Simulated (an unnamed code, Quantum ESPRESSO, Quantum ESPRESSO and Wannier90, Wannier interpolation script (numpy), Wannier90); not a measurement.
## Berry curvature and Hall response of NaTiS2

How large a transverse current does the Berry curvature of NaTiS2 drive, and how does it follow the filling?

Program: Quantum ESPRESSO and Wannier90. Level of theory: PBEsol, plane waves, spinors with spin–orbit coupling; Wannier interpolation. Results are calculated unless marked as measured.

## (1) Set-up

Symmetry: R-3m, No. 166, trigonal system. The conventional cell has a = 3.469 Å, b = 3.469 Å, c = 20.580 Å, α = 90.00°, β = 90.00°, γ = 120.00°. Na has 6 S at 2.98 Å nearest. Ti has 6 S at 2.35 Å nearest. Nearest to S lie 3 Ti at 2.35 Å and 3 Na at 2.98 Å. Farther neighbours and most contacts between anions are not listed.

The cell is taken from the Crystallography Open Database. 

## (2) The state with spin–orbit coupling

Anomalous and spin Hall currents need spin–orbit coupling here, so the states are spinors from the start. The run fixes the density and the energy scale for the windows of the Wannier step. With the coupling on, the direction of the moments lowers the symmetry and decides which components may be finite.

Starting order: parallel moments, majority spin along (0.00, 0.00, 1.00).

scf.in

```
&control
  calculation = 'scf', prefix = 'w', outdir = './tmp', pseudo_dir = './pseudo'
/
&system
  ibrav = 0, nat = 4, ntyp = 3
  ecutwfc = 66
  occupations = 'smearing', smearing = 'fd', degauss = 0.003675
  nbnd = 47
  noncolin = .true., lspinorb = .true.
  starting_magnetization(2) = 0.125, angle1(2) = 0.0000, angle2(2) = 0.0000
/
&electrons
  conv_thr = 1e-09, mixing_beta = 0.4, mixing_mode = 'plain', electron_maxstep = 100
/
CELL_PARAMETERS angstrom
 1.73450000 1.00141404 6.86000000
 -1.73450000 1.00141404 6.86000000
 0.00000000 -2.00282808 6.86000000
ATOMIC_SPECIES
 Na 1.0 Na.upf
 Ti 1.0 Ti.upf
 S 1.0 S.upf
ATOMIC_POSITIONS crystal
 Na 0.50000000 0.50000000 0.50000000
 Ti 0.00000000 0.00000000 0.00000000
 S 0.27400000 0.27400000 0.27400000
 S 0.72600000 0.72600000 0.72600000
K_POINTS automatic
 6 6 6 0 0 0
```

The run is started by

```
OMP_NUM_THREADS=1 mpirun -n 4 pw.x -nk 4 -in scf.in > scf.out
```

The log of the run:

```text
[excerpt: banner, timings and solver notes left out]
Program PWSCF v.7.5 starts
     bravais-lattice index     =            0
     lattice parameter (alat)  =      13.5047  a.u.
     unit-cell volume          =     482.4585 (a.u.)^3
     number of atoms/cell      =            4
     number of atomic types    =            3
     number of electrons       =        33.00
     number of Kohn-Sham states=           47
     kinetic-energy cutoff     =      66.0000  Ry
     charge density cutoff     =     264.0000  Ry
     scf convergence threshold =      1.0E-09
     mixing beta               =       0.4000
     number of iterations used =            8  plain     mixing
     Exchange-correlation= PBESOL
                           (   1   4  10   8   0   0   0)
     Noncollinear calculation with spin-orbit
     celldm(1)=  13.504724  celldm(2)=   0.000000  celldm(3)=   0.000000
     celldm(4)=   0.000000  celldm(5)=   0.000000  celldm(6)=   0.000000
     crystal axes: (cart. coord. in units of alat)
               a(1) = (   0.242710   0.140129   0.959925 )
               a(2) = (  -0.242710   0.140129   0.959925 )
               a(3) = (   0.000000  -0.280257   0.959925 )
     reciprocal axes: (cart. coord. in units 2 pi/alat)
               b(1) = (  2.060073  1.189384  0.347249 )
               b(2) = ( -2.060073  1.189384  0.347249 )
               b(3) = (  0.000000 -2.378767  0.347249 )
     PseudoPot. # 1 for Na read from file:
     ./pseudo/Na.upf
     Pseudo is Norm-conserving, Zval =  9.0
     Generated using ONCVPSP code by D. R. Hamann
     PseudoPot. # 2 for Ti read from file:
     ./pseudo/Ti.upf
     Pseudo is Norm-conserving + core correction, Zval = 12.0
     Generated using ONCVPSP code by D. R. Hamann
     PseudoPot. # 3 for S  read from file:
     ./pseudo/S.upf
     Pseudo is Norm-conserving + core correction, Zval =  6.0
     Generated using ONCVPSP code by D. R. Hamann
     atomic species   valence    mass     pseudopotential
     Na                9.00     1.00000     Na( 1.00)
     Ti               12.00     1.00000     Ti( 1.00)
     S                 6.00     1.00000     S ( 1.00)
     12 Sym. Ops., with inversion, found
   Cartesian axes
     site n.     atom                  positions (alat units)
         1        Na     tau(   1) = (   0.0000000   0.0000000   1.4398874  )
[... cut ...]
   -48.5386 -48.1705 -43.9601 -43.9584 -25.3182 -25.1998 -24.7756 -24.5866
   -24.4455 -24.3417 -16.1351 -16.1340 -15.9678 -15.9659 -15.9408 -15.9405
    -5.7513  -5.7141  -4.3291  -4.3053   3.2582   3.3445   3.5823   3.6574
     4.6185   4.7071   5.8760   5.9555   6.1891   6.2346   6.7816   6.8650
     8.8069   9.1294   9.4741   9.8024  10.1030  10.4607  10.9494  11.0949
    12.1170  12.2505  12.2812  12.3960  14.6687  14.7698  15.9062
          k = 1.7167 0.5947-0.1736 (  4368 PWs)   bands (ev):
   -48.5342 -48.1660 -43.9587 -43.9570 -25.3463 -25.2109 -24.8086 -24.6008
   -24.4770 -24.3354 -16.1451 -16.1437 -15.9816 -15.9796 -15.9404 -15.9401
    -5.1932  -5.1603  -4.2604  -4.2380   3.1097   3.1828   3.6944   3.7711
     4.4994   4.5870   4.8420   4.9208   5.6842   5.7826   6.5958   6.6365
     9.1206   9.1900   9.4083   9.4937  10.2253  10.6109  11.0360  11.2249
    11.3405  11.5130  13.1075  13.2357  15.1481  15.2494  15.6685
          k =-0.0000 0.0000-0.5209 (  4402 PWs)   bands (ev):
   -48.5418 -48.1737 -43.9610 -43.9593 -25.2999 -25.1934 -24.7531 -24.5771
   -24.4232 -24.3456 -16.1306 -16.1296 -15.9603 -15.9583 -15.9418 -15.9416
    -6.0762  -6.0371  -4.3845  -4.3596   2.9587   3.0494   4.4449   4.4746
     4.5384   4.5695   5.2212   5.2550   7.5623   7.5789   7.6393   7.6560
     8.7015   8.7055   9.0765   9.0805   9.9097  10.3254  11.4581  11.5098
    12.4129  12.4290  12.5419  12.5571  13.6774  13.7858  14.7255
     the Fermi energy is     9.0153 ev
!    total energy              =    -254.27625200 Ry
     estimated scf accuracy    <          4.4E-10 Ry
     smearing contrib. (-TS)   =      -0.00171546 Ry
     internal energy E=F+TS    =    -254.27453655 Ry
     The total energy is F=E-TS. E is the sum of the following terms:
     one-electron contribution =    -135.37045194 Ry
     hartree contribution      =      78.42584830 Ry
     xc contribution           =     -43.75214528 Ry
     ewald contribution        =    -153.57778763 Ry
     total magnetization       =    -0.00     0.00     0.49 Bohr mag/cell
     absolute magnetization    =     0.52 Bohr mag/cell
     convergence has been achieved in  15 iterations
     XML data file, charge density, pseudopotentials, collected wavefunctions
     Called by init_run:
     Called by electrons:
     Called by c_bands:
     Called by *egterg:
     Called by h_psi:
                                        0.00s GPU  (     689 calls)
     General routines
     Parallel routines
=------------------------------------------------------------------------------=
   JOB DONE.
=------------------------------------------------------------------------------=
=------------------------------------------------------------------------------=
   JOB DONE.
=------------------------------------------------------------------------------=
```

Wall time 10 min (4 MPI ranks of Intel Xeon at 2.70GHz, shared host); 40 min of CPU time.

Numbers from this step:

```yaml
fermi_energy: 9.015 eV
magnetization: 0, 0, 0.49 μB
absolute_magnetization: 0.52 μB
```

Spin moment in the sphere by atom:

```
atom  x (μB)  y (μB)  z (μB)   size
 Na1   0.000   0.000   0.005  0.005
 Ti2   0.000   0.000   0.318  0.318
  S3   0.000   0.000   0.003  0.003
  S4   0.000   0.000   0.003  0.003
```

The run ends ferromagnetic, in the typed pattern.

## (3) States along a path

A path that lies mostly off the mesh serves as the test of the interpolation.

bands.in

```
&control
  calculation = 'bands', prefix = 'w', outdir = './tmp', pseudo_dir = './pseudo', verbosity = 'low'
/
&system
  ibrav = 0, nat = 4, ntyp = 3
  ecutwfc = 66
  occupations = 'smearing', smearing = 'fd', degauss = 0.003675
  nbnd = 47
  noncolin = .true., lspinorb = .true.
  starting_magnetization(2) = 0.125, angle1(2) = 0.0000, angle2(2) = 0.0000
/
&electrons
  conv_thr = 1e-09, mixing_beta = 0.4, mixing_mode = 'plain', electron_maxstep = 100, diago_full_acc = .true.
/
CELL_PARAMETERS angstrom
 1.73450000 1.00141404 6.86000000
 -1.73450000 1.00141404 6.86000000
 0.00000000 -2.00282808 6.86000000
ATOMIC_SPECIES
 Na 1.0 Na.upf
 Ti 1.0 Ti.upf
 S 1.0 S.upf
ATOMIC_POSITIONS crystal
 Na 0.50000000 0.50000000 0.50000000
 Ti 0.00000000 0.00000000 0.00000000
 S 0.27400000 0.27400000 0.27400000
 S 0.72600000 0.72600000 0.72600000
K_POINTS crystal_b
6
 0.00000000 0.00000000 0.00000000 10
 0.50000000 0.50000000 0.50000000 10
 0.81912681 0.18087319 0.50000000 10
 0.50000000 -0.18087319 0.18087319 10
 0.50000000 -0.00000000 0.00000000 10
 0.00000000 0.00000000 0.00000000 10
```

The run is started by

```
OMP_NUM_THREADS=1 mpirun -n 4 pw.x -nk 4 -in bands.in > bands.out
```

The log of the run:

```text
[excerpt: banner, timings and solver notes left out]
[banner, memory and clock lines left out]
     bravais-lattice index     =            0
     lattice parameter (alat)  =      13.5047  a.u.
     unit-cell volume          =     482.4585 (a.u.)^3
     number of atoms/cell      =            4
     number of atomic types    =            3
     number of electrons       =        33.00
     number of Kohn-Sham states=           47
     kinetic-energy cutoff     =      66.0000  Ry
     charge density cutoff     =     264.0000  Ry
     Exchange-correlation= PBESOL
[...]
k = 0.0000 0.0000 0.0000 (  4383 PWs)   bands (ev):
   -48.5419 -48.1738 -43.9609 -43.9592 -25.3001 -25.1937 -24.7534 -24.5774
   -24.4235 -24.3458 -16.1294 -16.1284 -15.9590 -15.9571 -15.9407 -15.9405
    -6.1235  -6.0844  -4.2854  -4.2614   2.3945   2.4771   4.4393   4.4692
     4.5326   4.5639   6.5025   6.5219   7.5905   7.6068   7.6665   7.6829
     8.6981   8.7020   8.9591   9.0746   9.0767   9.2449  11.2084  11.4160
    12.3607  12.3762  12.4891  12.5038  13.4000  13.5158  16.3086
     XML data file, pseudopotentials, collected wavefunctions
                                        0.00s GPU  (     872 calls)
                                        0.00s GPU  (     872 calls)
```

It took 9 min on 4 MPI ranks.

## (4) States on the Wannier mesh

This interface needs every point of a uniform mesh, without symmetry, and many empty states for the outer window.

nscf.in

```
&control
  calculation = 'nscf', prefix = 'w', outdir = './tmp', pseudo_dir = './pseudo', verbosity = 'low'
/
&system
  ibrav = 0, nat = 4, ntyp = 3
  ecutwfc = 66
  occupations = 'smearing', smearing = 'fd', degauss = 0.003675
  nbnd = 60
  noncolin = .true., lspinorb = .true.
  starting_magnetization(2) = 0.125, angle1(2) = 0.0000, angle2(2) = 0.0000
  nosym = .true., noinv = .true.
/
&electrons
  conv_thr = 1e-09, mixing_beta = 0.4, mixing_mode = 'plain', electron_maxstep = 100, diago_full_acc = .true.
/
CELL_PARAMETERS angstrom
 1.73450000 1.00141404 6.86000000
 -1.73450000 1.00141404 6.86000000
 0.00000000 -2.00282808 6.86000000
ATOMIC_SPECIES
 Na 1.0 Na.upf
 Ti 1.0 Ti.upf
 S 1.0 S.upf
ATOMIC_POSITIONS crystal
 Na 0.50000000 0.50000000 0.50000000
 Ti 0.00000000 0.00000000 0.00000000
 S 0.27400000 0.27400000 0.27400000
 S 0.72600000 0.72600000 0.72600000
K_POINTS crystal
64
 0.0000000000 0.0000000000 0.0000000000 0.01562500
 0.0000000000 0.0000000000 0.2500000000 0.01562500
 0.0000000000 0.0000000000 0.5000000000 0.01562500
 ... (the rest of the uniform mesh)
```

The run is started by

```
OMP_NUM_THREADS=1 mpirun -n 4 pw.x -nk 4 -in nscf.in > nscf.out
```

The log of the run:

```text
[excerpt: banner, timings and solver notes left out]
[banner, memory and clock lines left out]
     bravais-lattice index     =            0
     lattice parameter (alat)  =      13.5047  a.u.
     unit-cell volume          =     482.4585 (a.u.)^3
     number of atoms/cell      =            4
     number of atomic types    =            3
     number of electrons       =        33.00
     number of Kohn-Sham states=           60
     kinetic-energy cutoff     =      66.0000  Ry
     charge density cutoff     =     264.0000  Ry
[...]
4.5354   4.5666   5.8331   5.8670   7.5759   7.5923   7.6528   7.6694
     8.6993   8.7032   9.0738   9.0781   9.5171   9.8483  11.2968  11.4387
    12.3864  12.4022  12.5151  12.5300  13.5072  13.6204  15.3756  15.4617
    16.6798  16.7165  16.7726  16.8085  18.4267  18.5075  19.1602  19.1629
    19.2719  19.2744  20.7101  20.7230
     the Fermi energy is     8.9149 ev
     (compare with:     9.0153 eV, computed in scf)
     XML data file, pseudopotentials, collected wavefunctions
                                        0.00s GPU  (    1014 calls)
                                        0.00s GPU  (    1014 calls)
```

Elapsed: 12 min, on 4 MPI ranks.

## (5) The interface to Wannier90

Overlaps between neighbouring points give spreads and the position operator; the spin matrices serve the spin current.

pw2wan.in

```
&inputpp
  outdir = './tmp', prefix = 'w', seedname = 'w'
  write_mmn = .true., write_amn = .true., write_spn = .true., spn_formatted = .true., write_uHu = .true.
/
```

The run is started by

```
OMP_NUM_THREADS=1 mpirun -n 4 pw2wannier90.x -in pw2wan.in > pw2wannier90.out
```

The log of the run:

```text
[excerpt: banner, timings and solver notes left out]
[banner, memory and clock lines left out]
     Reading nscf_save data
     ./tmp/w.save/
     IMPORTANT: XC functional enforced from input :
     Exchange-correlation= PBESOL
                           (   1   4  10   8   0   0   0)
     Any further DFT definition will be discarded
     Please, verify this is what you really want
     Reading collected, re-writing distributed wavefunctions
      Spin CASE ( non-collinear )
  Wannier mode is: standalone
  -----------------
  *** Reading nnkp
  -----------------
[...]
0.000000    0.000000    0.000000  0  1  1    1.000000
    0.000000    0.000000    0.000000  2  1  1    1.000000
[... cut ...]
  ---------------
  Number of local k points =       64
  MMN calculated
  ------------------
  *** Compute  Spin
  ------------------
  Number of local k points =       64
  SPIN calculated
  ----------------
  *** Compute Orb
  ----------------
  *** Compute  uHu
  Number of local k points =       64
  uHu calculated
  *** SHC terms are not computed
  ----------------
  *** Write bands
  ----------------
  *** Plot info is not printed
  *** Parity info is not printed
  ------------
  *** Stop pp
  ------------
     Internal routines:
     Internal routines:
```

The job ended after 2.9 min (4 MPI ranks).

## (6) Wannier90

The subspace is chosen for smoothness across the zone with the frozen states kept; with no localisation steps the functions are the projections of the trial orbitals on that subspace.

w.win

```
num_wann = 28
num_bands = 44
exclude_bands = 1-16
dis_win_max = 19.18
dis_froz_max = 11.02
dis_num_iter = 100
dis_conv_tol = 1e-7
dis_mix_ratio = 0.8
num_iter = 0
conv_tol = 1e-6
conv_window = 4
num_print_cycles = 50
guiding_centres = true
spinors = true
spn_formatted = true
write_u_matrices = true
begin projections
f=0.000000,0.000000,0.000000:s;d
f=0.274000,0.274000,0.274000:s;p
f=0.726000,0.726000,0.726000:s;p
end projections
begin unit_cell_cart
ang
 1.73450000 1.00141404 6.86000000
 -1.73450000 1.00141404 6.86000000
 0.00000000 -2.00282808 6.86000000
end unit_cell_cart
begin atoms_frac
Na 0.50000000 0.50000000 0.50000000
Ti 0.00000000 0.00000000 0.00000000
S 0.27400000 0.27400000 0.27400000
S 0.72600000 0.72600000 0.72600000
end atoms_frac
mp_grid = 4 4 4
begin kpoints
 0.0000000000 0.0000000000 0.0000000000
 0.0000000000 0.0000000000 0.2500000000
 0.0000000000 0.0000000000 0.5000000000
 ... (the rest of the uniform mesh)
end kpoints
```

The run is started by

```
OMP_NUM_THREADS=1 mpirun -n 4 wannier90.x w > wannier90.out
```

The log of the run:

```text
[excerpt: banners, tables of k-points and intermediate centres left out]
                                    SYSTEM
                                    ------
                              Lattice Vectors (Ang)
                    a_1     1.734500   1.001414   6.860000
                    a_2    -1.734500   1.001414   6.860000
                    a_3     0.000000  -2.002828   6.860000
                   Unit Cell Volume:      71.49297  (Ang^3)
                        Reciprocal-Space Vectors (Ang^-1)
                    b_1     1.811238   1.045719   0.305305
                    b_2    -1.811238   1.045719   0.305305
                    b_3    -0.000000  -2.091438   0.305305
 *----------------------------------------------------------------------------*
 |   Site       Fractional Coordinate          Cartesian Coordinate (Ang)     |
 +----------------------------------------------------------------------------+
 | na   1   0.50000   0.50000   0.50000   |    0.00000   0.00000  10.29000    |
 | ti   1   0.00000   0.00000   0.00000   |    0.00000   0.00000   0.00000    |
 | s    1   0.27400   0.27400   0.27400   |    0.00000  -0.00000   5.63892    |
 | s    2   0.72600   0.72600   0.72600   |    0.00000  -0.00000  14.94108    |
 *----------------------------------------------------------------------------*
[... cut ...]
  WF centre and spread   10  (  0.001856,  0.001415, -0.001372 )     1.21823219
  WF centre and spread   11  ( -0.004614, -0.001216, -0.000647 )     1.18014077
  WF centre and spread   12  (  0.005921,  0.001020,  0.000811 )     1.22441724
  WF centre and spread   13  (  0.002974,  0.000726,  5.666551 )     1.54384794
  WF centre and spread   14  ( -0.005923, -0.002070,  5.663757 )     1.49297065
  WF centre and spread   15  ( -0.005148, -0.001091,  5.597694 )     1.82809379
  WF centre and spread   16  (  0.004500,  0.003439,  5.597244 )     1.80740259
  WF centre and spread   17  (  0.004382,  0.015374,  5.638144 )     1.94157731
  WF centre and spread   18  ( -0.008062,  0.017428,  5.641993 )     1.89889807
  WF centre and spread   19  (  0.003275, -0.013750,  5.641581 )     1.94238001
  WF centre and spread   20  ( -0.002886, -0.021368,  5.637915 )     1.89514149
  WF centre and spread   21  (  0.003361,  0.001191, 14.915090 )     1.53589319
  WF centre and spread   22  ( -0.005569, -0.001662, 14.909457 )     1.51931856
  WF centre and spread   23  ( -0.005564, -0.002453, 14.977033 )     1.81743878
  WF centre and spread   24  (  0.003770, -0.000453, 14.985670 )     1.82889786
  WF centre and spread   25  (  0.004928, -0.014061, 14.938639 )     1.94652920
  WF centre and spread   26  ( -0.008117, -0.018531, 14.940415 )     1.88900768
  WF centre and spread   27  (  0.003095,  0.017455, 14.941306 )     1.94744362
  WF centre and spread   28  ( -0.003517,  0.015834, 14.935182 )     1.90087731
  Sum of centres and spreads (  0.242928,  0.104597,164.623462 )   106.21485488
         Spreads (Ang^2)       Omega I      =    31.919932112
        ================       Omega D      =    44.967356758
                               Omega OD     =    29.327566003
    Final Spread (Ang^2)       Omega Total  =   106.214854873
 Writing checkpoint file w.chk... done
 *---------------------------------------------------------------------------*
 |                               PLOTTING                                    |
 *---------------------------------------------------------------------------*
 *===========================================================================*
 *===========================================================================*
 All done: wannier90 exiting
```

Wannier90's subspace iteration was stopped at its cap, which is common practice; the check of the interpolation is the first test of the model.

Numbers from this step:

| Quantity | Value |
| --- | --- |
| gauge-invariant spread | 31.92 Å² |
| diagonal spread | 44.97 Å² |
| off-diagonal spread | 29.33 Å² |
| total spread | 106.2 Å² |

[end of part 1 of 4]

[Logs and program files are shortened in this print: banners, set-up blocks, solver, clock and traceback lines can be left out without a mark of their own.]

[Logs are printed without paths, hosts, clocks, repeated set-up lines and the standing remarks that a program may print on its own settings, such as how far it seeks lower states.]

[Hosts, paths, dates, database ids (printed as entryN), source tags and the programs' standing remarks are cut or masked in the printed files.]

[Where a cell is said to come from a database of computed structures, the database is the Materials Project.]

[Lattice constants of own cells that a recipe calls measured were typed without a cited source.]
